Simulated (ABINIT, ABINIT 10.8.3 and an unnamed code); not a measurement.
# InSe (R3m): one GW calculation in two programs

Aim: repeat a many-body step on InSe (R3m) in a second program.

Main program and level: ABINIT 10.8.3 and the unnamed code; LDA and many-body steps on it, plane waves.

## 1. The starting structure

Symmetry: R3m, No. 160, trigonal system. Conventional cell: a = 4.000 Å, b = 4.000 Å, c = 24.950 Å, α = 90.00°, β = 90.00°, γ = 120.00°. Nearest to In lie 3 Se at 2.64 Å and 1 In at 2.80 Å. Nearest to Se lie 3 In at 2.64 Å. Nearest to Se lie 3 In at 2.64 Å. Farther neighbours and most contacts between anions are not listed.

The cell and positions come from the Crystallography Open Database and are kept as given unless a step says otherwise.

## 2. Empty states on the mesh, 4×4×4 mesh, 336 bands

This step: ABINIT 10.8.3; DFT, LDA, plane waves, norm-conserving pseudopotentials.

The sums over transitions need many empty states on a uniform mesh; this step solves for them.

run.abi reads:

```
acell 3*1.0 Angstrom
rprim 
  2.000000000018 1.154700538390 8.316666666700
  -2.000000000018 1.154700538390 8.316666666700
  -0.000000000000 -2.309401076779 8.316666666700
ntypat 2
znucl 49 34
natom 4
typat 1 1 2 2
xred 
  0.000000000000 0.000000000000 0.000000000000
  0.112200000000 0.112200000000 0.112200000000
  0.615500000000 0.615500000000 0.615500000000
  0.830000000000 0.830000000000 0.830000000000
pp_dirpath "pseudos"
pseudos "In.upf, Se.upf"
ecut 48
ngkpt 4 4 4
nshiftk 1
shiftk 0 0 0
kptopt 1
chksymbreak 0
iscf -2
irdden 1
istwfk *1
nband 336
nbdbuf 30
tolwfr 1e-09
nstep 60
prtvol 0
indata_prefix "in"
outdata_prefix "out"
tmpdata_prefix "tmp"
```

The run is started by

```
OMP_NUM_THREADS=1 mpirun -n 13 abinit run.abi > log
```

Numbers of over 12 decimals in the logs are rounded to 6 here.

Log:

```text
.Version 10.8.3 of ABINIT. v10.8.2 released Aug 2026.

 Symmetries : space group R3 m (#160); Bravais hR (rhombohedral)
[... echo of the input left out ...]
== DATASET  1 ==================================================================
-   mpi_nproc: 13, omp_nthreads: 1 (-1 if OMP is not activated)

--- !DatasetInfo
iteration_state: {dtset: 1, }
dimensions: {natom: 4, nkpt: 13, mband: 336, nsppol: 1, nspinor: 1, nspden: 1, mpw: 12415, }
cutoff_energies: {ecut:  48.0, pawecutdg:  -1.0, }
[...]
3.65249    3.65249    3.68423    3.68424    3.69246    3.70208    3.70208    3.74152
   3.74600    3.76944    3.76964    3.80380    3.80743    3.81109    3.81458    3.82921
 prteigrs : prtvol=0 or 1, do not print more k-points.

== END DATASET(S) ==============================================================
================================================================================

 -outvars: echo values of variables after computation  --------
            nband         336
             nkpt          13
          spgroup         160
 [... the other variables as echoed above ...]

 Calculation completed.
```

Elapsed: 6.5 min, on 13 MPI ranks of Arm Neoverse V1, shared host; peak memory 3.3 GiB; 84 min of CPU time.

Numbers from this step:

| Quantity | Value |
| --- | --- |
| gap | 0.1810 eV |
| k of the valence top | 0.5, 0.5, 0.5 |
| k of the conduction bottom | 0.5, 0.5, 0.5 |
| least direct gap | 0.1810 eV |
| k points computed | 13 |
| lowest point of the top converged band, above the valence top | 90.8400 eV |

On this mesh the gap is 0.181 eV.

The density comes from a self-consistent run that is not shown.

## 3. Screening, 4×4×4 mesh, 151 bands, screening to 114.3 eV

The RPA dielectric matrix is built and inverted for each q.

This step: RPA screening on LDA, plane waves, norm-conserving pseudopotentials.

run.abi, as its differences from that of step 2:

```diff
@@ -22,10 +22,11 @@
 chksymbreak 0
-iscf -2
-irdden 1
 istwfk *1
-nband 336
-nbdbuf 30
-tolwfr 1e-09
-nstep 60
-prtvol 0
+occopt 1
+irdwfk 1
+optdriver 3
+nband 151
+ecuteps 4.2
+inclvkb 2
+awtr 1
+symchi 1
 indata_prefix "in"
@@ -33 +34,2 @@
 tmpdata_prefix "tmp"
+gwmem 10
```

The run is started by

```
OMP_NUM_THREADS=1 mpirun -n 16 abinit run.abi > log
```

Log:

```text
.Version 10.8.3 of ABINIT. v10.8.2 released Aug 2026.

 Symmetries : space group R3 m (#160); Bravais hR (rhombohedral)
[... echo of the input left out ...]
== DATASET  1 ==================================================================
-   mpi_nproc: 16, omp_nthreads: 1 (-1 if OMP is not activated)

--- !DatasetInfo
iteration_state: {dtset: 1, }
dimensions: {natom: 4, nkpt: 13, mband: 151, nsppol: 1, nspinor: 1, nspden: 1, mpw: 12415, }
cutoff_energies: {ecut:  48.0, pawecutdg:  -1.0, }
electrons: {nelect:   9.00000000E+01, charge:   0.00000000E+00, occopt:   1.00000000E+00, tsmear:   1.00000000E-02, }

 SCREENING: Calculation of the susceptibility and dielectric matrices

 Based on a program developped by R.W. Godby, V. Olevano, G. Onida, and L. Reining.
 Incorporated in ABINIT by V. Olevano, G.-M. Rignanese, and M. Torrent.
.Using double precision arithmetic ; gwpc =  8

[... cell and pseudopotentials left out ...]
--------------------------------------------------------------------------------

 ==== K-mesh for the wavefunctions ====
 Number of points in the irreducible wedge :    13
[... list of points left out ...]
 Together with  6 symmetry operations and time-reversal symmetry
 yields    64 points in the full Brillouin Zone.

 ==== Q-mesh for the screening function ====
 Number of points in the irreducible wedge :    13
[... list of points left out ...]
 Together with  6 symmetry operations and time-reversal symmetry
 yields    64 points in the full Brillouin Zone.

 setmesh: FFT mesh size selected  =    72x   72x   72
          total number of points  =       373248

 vcoul_init : cutoff-mode = AUXILIARY_FUNCTION
 q-points for optical limit:   1
     1)      0.000010    0.000020    0.000030

- screening: taking advantage of time-reversal symmetry
- Maximum band index for partially occupied states nbvw = 45
- Remaining bands to be divided among processors   nbcw = 106
- Number of bands treated by each node ~6

 Number of electrons calculated from density =   90.0000; Expected =   90.0000
 average of density, n =  0.115730
 r_s =    1.2730
 omega_plasma =   32.8155 [eV]

 calculating chi0 at frequencies [eV] :
  1    0.000000E+00    0.000000E+00
  2    0.000000E+00    3.281547E+01

--------------------------------------------------------------------------------
  q-point number  1        q = ( 0.000000, 0.000000, 0.000000) [r.l.u.]
--------------------------------------------------------------------------------
[... chi0 elements left out ...]
 For q-point:  0.000010 0.000020 0.000030
  dielectric constant = 105.6128
  dielectric constant without local fields = 116.3816

  Average fulfillment of the sum rule on Im[epsilon] for q-point    1 :     35.54  [%]
[... wings left out ...]
  q-point number  2        q = ( 0.250000, 0.000000, 0.000000) [r.l.u.]
--------------------------------------------------------------------------------
[... chi0 elements left out ...]
  Average fulfillment of the sum rule on Im[epsilon] for q-point    2 :     38.46  [%]

 [... 11 further q-points ...]
```

It took 27 min on 16 MPI ranks; peak memory 6.9 GiB.

This step gave:

```
ε∞ with local fields, on this mesh, along the program's q direction : 105.6
the same without local fields                                       : 116.4
plasma frequency                                                    : 32.82 eV
plane waves in the screening matrix                                 : 321
```

Local fields lower ε∞ by 9 %. The value itself is an artefact of the mesh, where one narrow direct gap carries too much weight.

## 4. ABINIT, norm-conserving, Godby-Needs plasmon pole

The self-energy is evaluated for the states that the input lists, and the levels follow from it, in one-shot runs by the linearised quasiparticle equation.

This step: G0W0 on LDA, plane waves, norm-conserving pseudopotentials.

run.abi, as its differences from that of step 3:

```diff
@@ -25,8 +25,17 @@
 irdwfk 1
-optdriver 3
+optdriver 4
 nband 151
+gwcalctyp 0
+ecutsigx 48
+symsigma 1
+nkptgw 2
+kptgw 
+  0.5000000000 0.5000000000 0.5000000000
+  0.0000000000 0.0000000000 0.0000000000
+bdgw 
+  43 47
+  44 47
 ecuteps 4.2
-inclvkb 2
-awtr 1
-symchi 1
+irdscr 1
+ppmodel 1
 indata_prefix "in"
@@ -34,2 +43,2 @@
 tmpdata_prefix "tmp"
-gwmem 10
+gwmem 00
```

Log:

```text
.Version 10.8.3 of ABINIT. v10.8.2 released Aug 2026.

 Symmetries : space group R3 m (#160); Bravais hR (rhombohedral)
[... echo of the input left out ...]
== DATASET  1 ==================================================================
-   mpi_nproc: 16, omp_nthreads: 1 (-1 if OMP is not activated)

--- !DatasetInfo
iteration_state: {dtset: 1, }
dimensions: {natom: 4, nkpt: 13, mband: 151, nsppol: 1, nspinor: 1, nspden: 1, mpw: 12415, }
cutoff_energies: {ecut:  48.0, pawecutdg:  -1.0, }
electrons: {nelect:   9.00000000E+01, charge:   0.00000000E+00, occopt:   1.00000000E+00, tsmear:   1.00000000E-02, }

 SIGMA: Calculation of the GW corrections

 Based on a program developped by R.W. Godby, V. Olevano, G. Onida, and L. Reining.
 Incorporated in ABINIT by V. Olevano, G.-M. Rignanese, and M. Torrent.
.Using double precision arithmetic ; gwpc =  8

[... cell and pseudopotentials left out ...]
--------------------------------------------------------------------------------

 ==== K-mesh for the wavefunctions ====
 Number of points in the irreducible wedge :    13
[... list of points left out ...]
 Together with  6 symmetry operations and time-reversal symmetry
 yields    64 points in the full Brillouin Zone.

 ==== Q-mesh for screening function ====
 Number of points in the irreducible wedge :    13
[... list of points left out ...]
 Together with  6 symmetry operations and time-reversal symmetry
 yields    64 points in the full Brillouin Zone.

 vcoul_init : cutoff-mode = AUXILIARY_FUNCTION
 q-points for optical limit:   1
     1)      0.000010    0.000020    0.000030
 setmesh: FFT mesh size selected  =   108x  108x  108
          total number of points  =      1259712

 Number of electrons calculated from density =   90.0000; Expected =   90.0000
 average of density, n =  0.115730
 r_s =    1.2730
 omega_plasma =   32.8155 [eV]

 === KS Band Gaps ===
  >>>> For spin  1
   Minimum direct gap =   0.1809 [eV], located at k-point      :   0.5000  0.5000  0.5000
   Fundamental gap    =   0.1809 [eV], Top of valence bands at :   0.5000  0.5000  0.5000
                                       Bottom of conduction at :   0.5000  0.5000  0.5000
 SIGMA fundamental parameters:
 PLASMON POLE MODEL  1
 number of plane-waves for SigmaX                12415
 number of plane-waves for SigmaC and W            321
 number of plane-waves for wavefunctions         12415
 number of bands                                   151
 number of independent spin polarizations            1
 number of spinorial components                      1
 number of k-points in IBZ                          13
 number of q-points in IBZ                          13
 number of symmetry operations                       6
 number of k-points in BZ                           64
 number of q-points in BZ                           64
 number of frequencies for dSigma/dE                 9
 frequency step for dSigma/dE [eV]                0.25
 number of omega for Sigma on real axis              0
 max omega for Sigma on real axis  [eV]           0.00
 zcut for avoiding poles [eV]                     0.10

 EPSILON^-1 parameters (SCR file):
 dimension of the eps^-1 matrix on file            321
 dimension of the eps^-1 matrix used               321
 number of plane-waves for wavefunctions         12415
 number of bands                                   151
 number of q-points in IBZ                          13
 number of frequencies                               2
 number of real frequencies                          1
 number of imag frequencies                          1

 matrix elements of self-energy operator (all in [eV])

 Perturbative Calculation

--- !SelfEnergy_ee
iteration_state: {dtset: 1, }
kpoint     : [   0.500,    0.500,    0.500, ]
spin       : 1
KS_gap     :    0.181
QP_gap     :    0.790
Delta_QP_KS:    0.609
data: !SigmaeeData |
     Band     E0 <VxcDFT>   SigX SigC(E0)      Z dSigC/dE  Sig(E)    E-E0       E
       43   3.565 -15.212 -17.429   2.233   0.782  -0.279 -15.199   0.013   3.578
       44   3.565 -15.212 -17.429   2.233   0.782  -0.279 -15.199   0.013   3.578
       45   4.702 -14.182 -15.128   1.045   0.789  -0.268 -14.105   0.077   4.780
       46   4.883 -13.370  -9.878  -2.634   0.801  -0.248 -12.683   0.687   5.570
       47   6.699 -12.181  -7.566  -3.755   0.803  -0.246 -11.490   0.691   7.390

--- !SelfEnergy_ee
iteration_state: {dtset: 1, }
kpoint     : [   0.000,    0.000,    0.000, ]
spin       : 1
KS_gap     :    2.851
QP_gap     :    3.653
Delta_QP_KS:    0.802
data: !SigmaeeData |
     Band     E0 <VxcDFT>   SigX SigC(E0)      Z dSigC/dE  Sig(E)    E-E0       E
       44   3.486 -15.060 -17.303   2.240   0.782  -0.280 -15.062  -0.002   3.484
       45   3.486 -15.060 -17.303   2.240   0.782  -0.280 -15.062  -0.002   3.484
       46   6.337 -14.108  -9.858  -3.239   0.792  -0.263 -13.308   0.800   7.137
       47   6.605 -12.170  -7.734  -3.635   0.805  -0.242 -11.525   0.645   7.250

== END DATASET(S) ==============================================================
================================================================================

 -outvars: echo values of variables after computation  --------
           etotal      0.0000000000E+00
            nband         151
             nkpt          13
          spgroup         160
 [... the other variables as echoed above ...]

 Calculation completed.
```

Elapsed: 40 s, on 16 MPI ranks; peak memory 11 GiB; 11 min of CPU time.

This step gave:

- G0W0 gap on the points computed: 0.79 eV
- starting gap on the mesh: 0.1810 eV
- k of the valence top: 0.5, 0.5, 0.5
- k of the conduction bottom: 0.5, 0.5, 0.5
- Z at the valence top: 0.789
- Z at the conduction bottom: 0.801
- least direct G0W0 gap on the computed points: 0.79 eV

The gap on the mesh goes from 0.18 eV to 0.79 eV, a correction of +0.61 eV.

(Continued in part 2 of 2.)

[Paths, hosts, dates, memory and timing lines, banners, echoed tables and standing remarks are left out of the program output.]

[Logs are printed without paths, hosts, clocks, repeated set-up lines and the standing remarks that a program may print on its own settings, such as how far it seeks lower states.]

[Runs of the session that timed out or met a known fault of the program may be left out.]

[Hosts, paths, dates, database ids (printed as entryN), source tags and the programs' standing remarks are cut or masked in the printed files.]

[G0W0 gaps are taken among the corrected bands and points alone; a level outside them can change the order at an edge.]

[Where the unnamed code stands beside ABINIT at settings called matched, ABINIT's density can come from a denser mesh and the files from another edition; pairs whose starting gaps differed by over 0.03 eV were left out, so agreement reads better than it is.]
